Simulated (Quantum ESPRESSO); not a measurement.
# Li2O: electronic free energy of the static lattice less the lowest against volume, fitted and tested on a withheld row

System: Li2O, 2 Li and 1 O in the cell, space group Fm-3m. From the study “Li2O (Fm-3m): a mode Grüneisen parameter, worked out”.

Method: DFT LDA, scalar-relativistic, plane waves, JTH PAW pseudopotentials (Quantum ESPRESSO 7.5). Settings shared by all rows: cutoff 60 Ry, 8×8×8 k-mesh, fixed occupations, SCF threshold 1.00e-12 Ry.

Each row is one run; the cell is scaled evenly and the fractional positions agree within 0.0002.

The table, with one value held back (times on 4 MPI ranks of Arm Neoverse V1, shared host):

```
volume (Å³/atom)  electronic free energy of the static lattice less the lowest (meV/atom)   time
          7.1859                                                                    9.201    3 s
          7.4153                                                                    2.250  3.1 s
          7.6446                                                                    0.000  3.2 s
           7.874                                                                        ?  3.1 s
          8.1033                                                                    7.102    3 s
```

Choose a law, fit it, and give the withheld electronic free energy of the static lattice less the lowest (volume = 7.874 Å³/atom).

**Law.** Energy against volume follows the Birch–Murnaghan form, which is a polynomial in the Eulerian strain: second order (which fixes B′ at 4), a parabola in t = (V/7.6446)^(−2/3) − 1. In symbols, E = c0 + c1 t + c2 t², with electronic free energy of the static lattice less the lowest in meV/atom.

**Fit.** Least squares on 4 rows gives c0 = 0.0024649, c1 = 5.94152 and c2 = 5045.65.

```
volume (Å³/atom)          t  computed     fit  computed − fit
          7.1859   0.042115     9.201  9.2021         -0.0011
          7.4153    0.02051     2.250  2.2469          0.0031
          7.6446          0     0.000  0.0025         -0.0025
          8.1033  -0.038103     7.102  7.1015          0.0005
```

The slope vanishes at t = -5.89e-4, so the minimum lies at V = 7.6446 × (1 + t)^(−3/2) = 7.651 Å³/atom. There B = V d²E/dV² = (4/9)(1 + t)² (d²E/dt²) / V = 93.8 GPa.

**Prediction.** At volume = 7.874 Å³/atom, t = -0.019518, so the law predicts 1.8087 meV/atom. The computed value is 1.824 meV/atom, 0.0153 above the prediction. The row lies between fitted rows, so this is an interpolation.

[Host names and launcher messages were left out of these logs when they were recorded.]

[Logs are printed without paths, hosts, clocks, repeated set-up lines and the standing remarks that a program may print on its own settings, such as how far it seeks lower states.]

[Hosts, paths, dates, database ids (printed as entryN), source tags and the programs' standing remarks are cut or masked in the printed files.]
